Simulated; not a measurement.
## The vacancy V_S (site 2) in SrAl2S4 (Cccm) at charge +1

Wanted: the geometry of V_S (site 2) at charge +1 in SrAl2S4 (Cccm), and the states that it brings. We take a cell of 56 host atoms with 1 S taken out.

Program: an electronic-structure code. Level of theory: plane-wave PAW DFT, PBEsol; relaxation and single points of a defect supercell at fixed charge in a uniform background. Results are calculated unless marked as measured.

## 1. The starting structure

The cell holds 55 atoms: 8 Sr, 16 Al and 31 S. Cell: a = 14.695 Å, b = 11.978 Å, c = 11.937 Å, α = 75.8°, β = 52.2°, γ = 52.0°. It derives from SrAl2S4 (space group Cccm). Nearest the centre at fractional (0.417, 0.417, 0.833): Al14 at 2.27 Å, Al12 at 2.27 Å, Sr8 at 3.11 Å, Sr6 at 3.11 Å, S48 at 3.44 Å, S49 at 3.45 Å, S52 at 3.45 Å, S30 at 3.75 Å. The cell carries charge +1.

Screening for the image-charge correction: ε∞ = (5.15, 4.65, 4.64), ε0 = (9.32, 8.46, 7.92), computed on the host (DFPT, PBEsol).

The cell's shortest repeat is 11.8 Å.

Spin is on, and the cell's moment is fixed at 1 μB.

## 2. Relaxation, PBEsol

The atoms start from small random displacements, which break the site symmetry. Forces are taken at the zone centre alone. The cell holds 1 electron fewer than the neutral one, with a uniform background that keeps it neutral on the whole. The electron count is odd, so at least one spin is unpaired; this run locks the moment at 1 μB.

qp1_M1.relax/input.yaml reads:

```yaml
crystal:
  lattice:
    - [0.0, 10.36681651, 10.41477529]
    - [5.9170856, 0.0, 10.41477529]
    - [5.9170856, 10.36681651, 0.0]
  atoms:
    - { symbol: Sr, position: [0.375, 0.875, 0.125] }
    - { symbol: Sr, position: [0.375, 0.875, 0.625] }
    - { symbol: Sr, position: [0.875, 0.375, 0.125] }
    - { symbol: Sr, position: [0.875, 0.375, 0.625] }
    - { symbol: Sr, position: [0.125, 0.625, 0.375] }
    - { symbol: Sr, position: [0.125, 0.625, 0.875] }
    - { symbol: Sr, position: [0.625, 0.125, 0.375] }
    - { symbol: Sr, position: [0.625, 0.125, 0.875] }
    - { symbol: Al, position: [0.11860937, 0.88139063, 0.11981371] }
    - { symbol: Al, position: [0.11860937, 0.88139063, 0.61981371] }
    - { symbol: Al, position: [0.61860937, 0.38139063, 0.11981371] }
    - { symbol: Al, position: [0.61860937, 0.38139063, 0.61981371] }
    - { symbol: Al, position: [0.38139063, 0.61860937, 0.38018629] }
    - { symbol: Al, position: [0.38139063, 0.61860937, 0.88018629] }
    - { symbol: Al, position: [0.88139063, 0.11860937, 0.38018629] }
    - { symbol: Al, position: [0.88139063, 0.11860937, 0.88018629] }
    - { symbol: Al, position: [0.36981371, 0.13018629, 0.36860937] }
    - { symbol: Al, position: [0.36981371, 0.13018629, 0.86860937] }
    - { symbol: Al, position: [0.86981371, 0.63018629, 0.36860937] }
    - { symbol: Al, position: [0.86981371, 0.63018629, 0.86860937] }
    - { symbol: Al, position: [0.13018629, 0.36981371, 0.13139063] }
    - { symbol: Al, position: [0.13018629, 0.36981371, 0.63139063] }
    - { symbol: Al, position: [0.63018629, 0.86981371, 0.13139063] }
    - { symbol: Al, position: [0.63018629, 0.86981371, 0.63139063] }
    - { symbol: S, position: [0.32363617, 0.67636383, 0.09106716] }
    - { symbol: S, position: [0.32363617, 0.67636383, 0.59106716] }
    - { symbol: S, position: [0.82363617, 0.17636383, 0.09106716] }
    - { symbol: S, position: [0.82363617, 0.17636383, 0.59106716] }
    - { symbol: S, position: [0.17636383, 0.82363617, 0.40893284] }
    - { symbol: S, position: [0.17636383, 0.82363617, 0.90893284] }
    - { symbol: S, position: [0.67636383, 0.32363617, 0.40893284] }
    - { symbol: S, position: [0.67636383, 0.32363617, 0.90893284] }
    - { symbol: S, position: [0.34106716, 0.15893284, 0.07363617] }
    - { symbol: S, position: [0.34106716, 0.15893284, 0.57363617] }
    - { symbol: S, position: [0.84106716, 0.65893284, 0.07363617] }
    - { symbol: S, position: [0.84106716, 0.65893284, 0.57363617] }
    - { symbol: S, position: [0.15893284, 0.34106716, 0.42636383] }
    - { symbol: S, position: [0.15893284, 0.34106716, 0.92636383] }
    - { symbol: S, position: [0.65893284, 0.84106716, 0.42636383] }
    - { symbol: S, position: [0.65893284, 0.84106716, 0.92636383] }
    - { symbol: S, position: [0.41743095, 0.91743095, 0.33256905] }
    - { symbol: S, position: [0.41743095, 0.91743095, 0.83256905] }
    - { symbol: S, position: [0.91743095, 0.41743095, 0.33256905] }
    - { symbol: S, position: [0.91743095, 0.41743095, 0.83256905] }
    - { symbol: S, position: [0.08256905, 0.08256905, 0.16743095] }
    - { symbol: S, position: [0.08256905, 0.08256905, 0.66743095] }
    - { symbol: S, position: [0.58256905, 0.58256905, 0.16743095] }
    - { symbol: S, position: [0.58256905, 0.58256905, 0.66743095] }
    - { symbol: S, position: [0.08256905, 0.58256905, 0.16743095] }
    - { symbol: S, position: [0.08256905, 0.58256905, 0.66743095] }
    - { symbol: S, position: [0.58256905, 0.08256905, 0.16743095] }
    - { symbol: S, position: [0.58256905, 0.08256905, 0.66743095] }
    - { symbol: S, position: [0.41743095, 0.41743095, 0.33256905] }
    - { symbol: S, position: [0.41743095, 0.41743095, 0.83256905] }
    - { symbol: S, position: [0.91743095, 0.91743095, 0.33256905] }
    - { symbol: S, position: [0.91743095, 0.91743095, 0.83256905] }
  supercell: [1, 1, 1]
  defects: [{ vacancy: 53 }]
total_charge: 1
basis:
  ecutwfc: 420
  xc_grid: 2
hamiltonian:
  xc: pbesol
kpoints:
  mp_grid: { grid: [1, 1, 1] }
magnetization:
  spin_polarized: true
  initial_magnetization: 1
  spin_locking: { lock_magnetization: hard }
scf:
  occupations: { method: fixed }
  max_iter: 60
output:
  forces: true
  charged_corrections: { epsilon: [5.15, 4.65, 4.64], static_epsilon: [9.32, 8.46, 7.92] }
relax:
  f_tol: 0.02
  max_steps: 80
  random_displacement: { seed: 7977 }
checkpoint:
  write: "../qp1_M1.relax.run"
  compress: false
  write_wavefunctions: true
  write_every: 100000
```

The run is started by

```console
> dft run input.yaml --threads 4 --pin off --max-ram 6594MiB --backend cpu --events-out ev --progress --plain --runs-dir out
```

Numbers of over 12 decimals in the logs are rounded to 6 here.

Output:

```text
[... repeated set-up lines and file paths are left out, and long positions are rounded to six places ...]
Engine: dft, aarch64-unknown-linux-gnu
Pseudopotentials: kind: paw
Pseudopotential: Sr, paw, valence charge 10, recommended cutoff 420 eV (normal), Sr.paw
Pseudopotential: Al, paw, valence charge 3, recommended cutoff 420 eV (normal), Al.paw
Pseudopotential: S, paw, valence charge 6, recommended cutoff 420 eV (normal), S.paw
Functional definition: PBEsol
  exchange = pbesol_x
  correlation = pbesol_c
Crystal: 55 atoms, lattice volume = 1277.713 Å³
Basis set: ecut = 420 eV, 24919 PW (Γ), exchange–correlation on 200×162×160 points (8 copies of the dense FFT grid, shifted against one another)
Bands: 212, of which v1, the nominal top of the filled ones, is band 157 counted from 1 (156 counted from 0)
Symmetry: 1 space group operations
k-points: 1
Non-local potential: Sr, projectors of the file, l = 0: 3, l = 1: 2, l = 2: 2
Non-local potential: Al, projectors of the file, l = 0: 2, l = 1: 2, l = 2: 1
Non-local potential: S, projectors of the file, l = 0: 2, l = 1: 2, l = 2: 2
PAW form: soft (Blöchl's): semilocal exchange-correlation on the pseudo side does not see the compensation charge
PAW frozen core: Sr, regenerated for the run's functional, and the local potential with it (the file was generated under x = pbe(κ = 0.804, μ = 0.219515), c = pbe(β = 0.066725))
PAW frozen core: Al, regenerated for the run's functional, and the local potential with it (the file was generated under x = pbe(κ = 0.804, μ = 0.219515), c = pbe(β = 0.066725))
PAW frozen core: S, regenerated for the run's functional, and the local potential with it (the file was generated under x = pbe(κ = 0.804, μ = 0.219515), c = pbe(β = 0.066725))
PAW one-centre angular grid: Sr, 110 points (default); XC on 64 Gauss nodes
PAW one-centre angular grid: Al, 110 points (default); XC on 64 Gauss nodes
PAW one-centre angular grid: S, 110 points (default); XC on 64 Gauss nodes
Initial density: superposition of atomic densities (chi_scale 0.1, normalization cell, long waves kept (reshape's long-wave potential 0.10 eV rms))
Starting moments: Σ|m| = 1 μB on 55 of 55 sites
Initial wavefunctions: pseudopotential atomic-orbital guess
Functional: x = pbesol(κ = 0.804, μ = 0.123457), c = pbesol(β = 0.046)
SCF iter   1: F=—  HF=-63857.663754 eV  |F-HF|=—  |Δ(HF+E_count)|=         —  Δρ=1.93e-2 (↑1.87e-2 ↓1.93e-2)  dr2=3.21e1  dr2_m=4.31e-2  M=1.000 μB ∫|m|=1.015 μB  β_m=0.30  ethr=3.10e-3  ⟨swp⟩=10.0  Hψ=1980  notcnv=0  defer=106
preconditioner: auto → Resta (q_TF=auto, 2.158 Å⁻¹)  ε∞=3.9  [insulator: Δε(μ)=1.415 eV  Ē_g=9.566 eV  n_scr=192 (ndim 8)  ℏωp=16.4 eV  f_vac=0.000  ε∞_Penn≈3.9]
spin=Collinear: Resta preconditioning applied to the charge; magnetization (m = ρ↑ − ρ↓) channel mixes plain (no charge-response kernel on spin).
SCF iter   2: F=—  HF=-63851.538805 eV  |F-HF|=—  |Δ(HF+E_count)|=    6.12e0  Δρ=1.37e-2 (↑1.33e-2 ↓1.37e-2)  dr2=1.65e1  dr2_m=2.51e-2  M=1.000 μB ∫|m|=1.017 μB  β_m=0.65  ethr=3.10e-3  ⟨swp⟩=4.0  Hψ=762  notcnv=0  defer=103
SCF iter   3: F=—  HF=-63845.396269 eV  |F-HF|=—  |Δ(HF+E_count)|=    6.14e0  Δρ=2.28e-3 (↑2.28e-3 ↓2.28e-3)  dr2=3.11e-1  dr2_m=3.99e-4  M=1.000 μB ∫|m|=1.049 μB  β_m=0.82  ethr=3.10e-3  ⟨swp⟩=4.5  Hψ=683  notcnv=0  defer=103
SCF iter   4: F=—  HF=-63845.451496 eV  |F-HF|=—  |Δ(HF+E_count)|=   5.52e-2  Δρ=5.55e-4 (↑5.55e-4 ↓5.46e-4)  dr2=2.78e-2  dr2_m=1.69e-5  M=1.000 μB ∫|m|=1.059 μB  β_m=0.86  ethr=9.93e-5  ⟨swp⟩=4.0  Hψ=750  notcnv=0  defer=107
SCF iter   5: F=—  HF=-63845.467672 eV  |F-HF|=—  |Δ(HF+E_count)|=   1.62e-2  Δρ=1.80e-4 (↑1.80e-4 ↓1.77e-4)  dr2=4.45e-3  dr2_m=1.34e-6  M=1.000 μB ∫|m|=1.057 μB  β_m=0.93  ethr=8.87e-6  ⟨swp⟩=3.5  Hψ=533  notcnv=0  defer=107
SCF iter   6: F=—  HF=-63845.475998 eV  |F-HF|=—  |Δ(HF+E_count)|=   8.33e-3  Δρ=6.88e-5 (↑6.79e-5 ↓6.88e-5)  dr2=6.54e-4  dr2_m=3.68e-7  M=1.000 μB ∫|m|=1.057 μB  β_m=0.97  ethr=1.42e-6  ⟨swp⟩=2.5  Hψ=616  notcnv=0  defer=107
SCF iter   7: F=—  HF=-63845.477383 eV  |F-HF|=—  |Δ(HF+E_count)|=   1.39e-3  Δρ=2.19e-5 (↑2.14e-5 ↓2.19e-5)  dr2=5.04e-5  dr2_m=4.65e-8  M=1.000 μB ∫|m|=1.056 μB  β_m=0.98  ethr=2.09e-7  ⟨swp⟩=2.5  Hψ=626  notcnv=0  defer=107
SCF iter   8: F=—  HF=-63845.477504 eV  |F-HF|=—  |Δ(HF+E_count)|=   1.21e-4  Δρ=9.35e-6 (↑8.91e-6 ↓9.35e-6)  dr2=9.53e-6  dr2_m=9.14e-9  M=1.000 μB ∫|m|=1.056 μB  β_m=0.91  ethr=3.19e-9  ⟨swp⟩=5.0  Hψ=1442  notcnv=0
SCF iter   9: F=-63845.477510 eV  HF=-63845.477509 eV  |F-HF|=4.85e-7  |Δ(HF+E_count)|=   5.17e-6  Δρ=2.44e-6 (↑2.34e-6 ↓2.44e-6)  dr2=5.16e-7  dr2_m=1.24e-9  M=1.000 μB ∫|m|=1.056 μB  ethr=3.04e-9  ⟨swp⟩=2.0  Hψ=1303  notcnv=0
SCF 1 converged in 9 iterations: F = -63845.477510 eV  dr2 = 5.16e-7
  greatest PAW one-centre occupation: 0.986 electrons in one spin orbital (limit 2), on the Sr atom at site 5 (counted from 0), in its partial waves of l = 0
relax step   1: F+E_penalty+E_count = -63845.47750988 eV  Δ(F+E_penalty+E_count) = +0.000e0 eV  max|allowed force component| = 1.172e0 eV/Å  Δτ_max = 0.0000 Å  (9 SCF iters, dr2 threshold 1.00e-5 eV, accepted)
[... the SCF cycles and remarks between the steps are left out from here to the last step ...]
relax step   2: F+E_penalty+E_count = -63846.44346720 eV  Δ(F+E_penalty+E_count) = -9.660e-1 eV  max|allowed force component| = 5.226e-1 eV/Å  Δτ_max = 0.1944 Å  (7 SCF iters, dr2 threshold 8.59e-5 eV, accepted)
relax step   3: F+E_penalty+E_count = -63846.65818693 eV  Δ(F+E_penalty+E_count) = -2.147e-1 eV  max|allowed force component| = 1.489e-1 eV/Å  Δτ_max = 0.1162 Å  (6 SCF iters, dr2 threshold 1.71e-5 eV, accepted)
relax step   4: F+E_penalty+E_count = -63846.67353473 eV  Δ(F+E_penalty+E_count) = -1.535e-2 eV  max|allowed force component| = 2.376e-2 eV/Å  Δτ_max = 0.0247 Å  (5 SCF iters, dr2 threshold 1.80e-6 eV, accepted)
SCF iter   1: F=—  HF=-63846.673223 eV  |F-HF|=—  |Δ(HF+E_count)|=         —  Δρ=1.33e-4 (↑1.28e-4 ↓1.33e-4)  dr2=9.96e-4  dr2_m=6.95e-6  M=1.000 μB ∫|m|=1.051 μB  β_m=0.30  ethr=3.97e-6  ⟨swp⟩=5.5  Hψ=796  notcnv=0  defer=107
SCF iter   2: F=—  HF=-63846.673183 eV  |F-HF|=—  |Δ(HF+E_count)|=   3.99e-5  Δρ=9.53e-5 (↑9.14e-5 ↓9.53e-5)  dr2=4.63e-4  dr2_m=3.73e-6  M=1.000 μB ∫|m|=1.051 μB  β_m=0.63  ethr=3.18e-7  ⟨swp⟩=1.0  Hψ=440  notcnv=0  defer=107
SCF iter   3: F=—  HF=-63846.673104 eV  |F-HF|=—  |Δ(HF+E_count)|=   7.92e-5  Δρ=1.65e-5 (↑1.57e-5 ↓1.65e-5)  dr2=1.08e-5  dr2_m=1.50e-7  M=1.000 μB ∫|m|=1.051 μB  β_m=0.70  ethr=1.48e-7  ⟨swp⟩=2.0  Hψ=625  notcnv=0  defer=105
SCF iter   4: F=—  HF=-63846.674284 eV  |F-HF|=—  |Δ(HF+E_count)|=   1.18e-3  Δρ=4.26e-6 (↑3.87e-6 ↓4.26e-6)  dr2=1.04e-6  dr2_m=1.98e-8  M=1.000 μB ∫|m|=1.051 μB  β_m=0.76  ethr=3.44e-9  ⟨swp⟩=2.0  Hψ=628  notcnv=0  defer=100
iter 5 did not close the SCF: its close was put off for a magnetic moment that had not settled (scf_convergence_deferred on its scf_iter line)
SCF iter   5: F=-63846.674284 eV  HF=-63846.674284 eV  |F-HF|=8.30e-8  |Δ(HF+E_count)|=   4.73e-7  Δρ=1.20e-6 (↑1.13e-6 ↓1.20e-6)  dr2=9.59e-8  dr2_m=1.87e-9  M=1.000 μB ∫|m|=1.051 μB  β_m=0.88  ethr=3.19e-11  ⟨swp⟩=3.0  Hψ=1513  notcnv=0
SCF iter   6: F=-63846.674284 eV  HF=-63846.674284 eV  |F-HF|=7.95e-9  |Δ(HF+E_count)|=   9.91e-8  Δρ=4.23e-7 (↑4.23e-7 ↓4.05e-7)  dr2=2.01e-8  dr2_m=1.11e-10  M=1.000 μB ∫|m|=1.051 μB  ethr=3.06e-11  ⟨swp⟩=2.0  Hψ=1175  notcnv=0
SCF 5 converged in 6 iterations: F = -63846.674284 eV  dr2 = 2.01e-8
relax step   5: F+E_penalty+E_count = -63846.67428421 eV  Δ(F+E_penalty+E_count) = -7.495e-4 eV  max|allowed force component| = 7.480e-3 eV/Å  Δτ_max = 0.0107 Å  (6 SCF iters, accepted)
NSCF: frozen V_eff on 1 k-points
the band table was solved once a step of the walk had ended and its energy, with any forces and stress, was formed, with the checks that follow a solve (2364 applications of the Hamiltonian). They found nothing against the state; [...]
SCF converged after 6 iterations
Stability checked in part: among states of this total moment the steps that led to this state did not find it unstable. No probe was made; neither looks for a lower state of another moment (fixed_total_moment; see scf.lower_state_search)
Magnetization: 1.0000 μB (157.0000 up, 156.0000 down)
Absolute magnetization: 1.0538 μB (∫|ρ↑−ρ↓|, with the PAW one-centre terms)
Spin contamination: 0.0031 ħ² per cell (⟨S²⟩ above its minimum at these occupations)
Per-site moments (μB) at R_I (Å): [(0.000945754, 1.258334), (0.000528857, 1.250890), (0.000949047, 1.258066), [... 52 left out ...]
Free energy (F): -63846.674284 eV
Harris-Foulkes:  -63846.674284 eV  (|F-HF|=7.95e-9)
Internal energy: -63846.674284 eV  (E = F + TS)
E sigma→0 (E₀):  -63846.674284 eV
Fermi energy:    5.082637 (↑ 5.082637, ↓ 4.320940) eV
--- Per-component energies (eV) ---
  E_band       = -1023.479565
  E_kinetic    = 5661.250918
  E_local      = -10517.842121  (includes V_loc(G=0)·N_el)
  E_nonlocal   = 2671.767066
  E_hartree    = 3094.311742
  E_xc         = -4993.858943
  E_vxc        = -4480.719527  (∫ρ·V_xc dr)
  E_paw        = -46542.453256  (= ΣΔE_a)
  E_vpaw       = -546.560337  (= ΣTr[D̂ρ^β])
  E_aug_tail   = -0.000001  (compensation charges beyond the density's cutoff)
  E_ewald      = -13223.151121
  E_core_change = 3.301432  (= ΣΔE_core)
  E_smearing   = -0.000000  (= −TS)
  E_closure    = -0.000000  (closes the sum)
  E_deformation_potential = 12.107046  (in the stress; not in F)
  Σ components = -63846.674284   (vs F -63846.674284, Δ=0.00e0)
--- Forces (eV/Å), atoms counted from 1 ---
  atom   1  Sr    -0.00237236    -0.00026892     0.00012748
  atom   2  Sr    -0.00173050     0.00239357    -0.00074957
  [... 3 atoms left out ...]
  atom   6  Sr    -0.00369936    -0.00143513     0.00001902
  [... 1 atom left out ...]
  atom   8  Sr     0.00333989     0.00230748    -0.00025087
  [... 3 atoms left out ...]
  atom  12  Al     0.00114107    -0.00747964    -0.00109407
  [... 1 atom left out ...]
  atom  14  Al    -0.00342046     0.00574367    -0.00223720
  [... 6 atoms left out ...]
  atom  21  Al    -0.00352464     0.00028571    -0.00158201
  [... 6 atoms left out ...]
  atom  28  S      0.00334895    -0.00198002     0.00210259
  [... 1 atom left out ...]
  atom  30  S     -0.00277203    -0.00116022     0.00162489
  [... 17 atoms left out ...]
  atom  48  S     -0.00011591    -0.00054664     0.00261993
  atom  49  S      0.00050229    -0.00032939    -0.00137632
  [... 2 atoms left out ...]
  atom  52  S     -0.00024441     0.00126993     0.00003088
  [... 3 atoms left out ...]
  max |Σ_I F_I| component: 4.42e-5 eV/Å
--- Charged-cell corrections in eV (Makov–Payne, q = +1.000 e, ε = [9.320, 8.460, 7.920]) ---
  F (periodic)     = -63846.674284  (uncorrected; the corrections below are reported, never added to it)
  E_corr1          = +0.223219  (monopole, q²α_M/2ε̄L, of the cell on which ε is isotropic)
  F Makov-Payne    = -63846.451065  (F + E_corr1; no measured alignment; for a localised charge, not one spread in a band: unchecked)
  no potential alignment in this run, which stands beside a crystal: run the host's input off dft write-host-input, and read the two finished runs by dft place-levels (neither reads a slab, a wire or a sheet, whose cell leaves a vacuum)
--- Band table (eV) ---
  k-point 0 ↑: bands = ["-29.3116", "-29.3111", "-29.1765", "-29.1762", [... 204 left out ...] "10.4766", "10.4940", "10.5241", "10.5462"]
  k-point 0 ↓: bands = ["-29.3094", "-29.3090", "-29.1762", "-29.1760", [... 204 left out ...] "10.4842", "10.5060", "10.5374", "10.5500"]
--- Relaxed structure (5 steps of the walk, 5 accepted, 0 SCFs on fresh bases) ---
  F+E_penalty+E_count = -63846.67428421 eV   max|allowed force component| = 7.480e-3 eV/Å
  atoms:
    - { symbol: Sr, position: [0.374089, 0.876181, 0.126412] }
    - { symbol: Sr, position: [0.373260, 0.879979, 0.622231] }
    [... 3 atoms left out ...]
    - { symbol: Sr, position: [0.109802, 0.635271, 0.881652] }
    [... 1 atom left out ...]
    - { symbol: Sr, position: [0.635993, 0.109075, 0.872349] }
    [... 3 atoms left out ...]
    - { symbol: Al, position: [0.625952, 0.388358, 0.611179] }
    [... 1 atom left out ...]
    - { symbol: Al, position: [0.389236, 0.625182, 0.873659] }
    [... 6 atoms left out ...]
    - { symbol: Al, position: [0.131279, 0.369948, 0.130163] }
    [... 6 atoms left out ...]
    - { symbol: S, position: [0.817361, 0.180162, 0.595069] }
    [... 1 atom left out ...]
    - { symbol: S, position: [0.181085, 0.816481, 0.906483] }
    [... 17 atoms left out ...]
    - { symbol: S, position: [0.588319, 0.587455, 0.661664] }
    - { symbol: S, position: [0.086331, 0.581925, 0.163450] }
    [... 2 atoms left out ...]
    - { symbol: S, position: [0.582617, 0.085573, 0.667392] }
    [... 3 atoms left out ...]
```

Wall time 54 s (4 threads of Arm Neoverse V2, shared host); peak memory 1.9 GiB.

Relaxation path:

```csv
step,energy less that of the first step (eV),largest force component (eV/Å)
1,0.0000,1.1720
2,-0.9660,0.5226
3,-1.1807,0.1489
4,-1.1960,0.0238
5,-1.1968,0.0075
```

The atoms that moved most (Å, from the sites as typed, ahead of the random displacement, the mean shift of all atoms taken out):

```csv
atom,dx,dy,dz,length
Al14,0.005,0.015,0.148,0.149
Al12,-0.005,-0.013,0.147,0.148
Sr6,0.105,-0.088,-0.053,0.147
Sr8,-0.105,0.087,-0.053,0.146
S48,0.000,0.001,0.109,0.109
S30,-0.052,0.024,-0.027,0.063
S28,0.051,-0.023,-0.028,0.062
Sr4,-0.019,0.046,0.032,0.059
```

The largest force component ends at 0.0075 eV/Å, within the tolerance of 0.02 eV/Å. The energy fell by 1.20 eV, counted from the randomly displaced start.

Neighbours of the ideal centre at the end:

```csv
atom,distance (Å)
Al14,2.384
Al12,2.389
Sr6,3.249
Sr8,3.252
S49,3.406
S52,3.415
S48,3.551
S30,3.680
S28,3.687
```

(Continued in part 2 of 2.)

[Logs are printed without paths, hosts, clocks, repeated set-up lines and the standing remarks that a program may print on its own settings, such as how far it seeks lower states.]

[Hosts, paths, dates, database ids (printed as entryN), source tags and the programs' standing remarks are cut or masked in the printed files.]

[A defect's name tells the site on which it was built; relaxed atoms can leave that site.]

[For some hosts the program warned that the k-mesh of the response run may be too coarse for force constants and the static dielectric constant; such warnings are not shown here.]
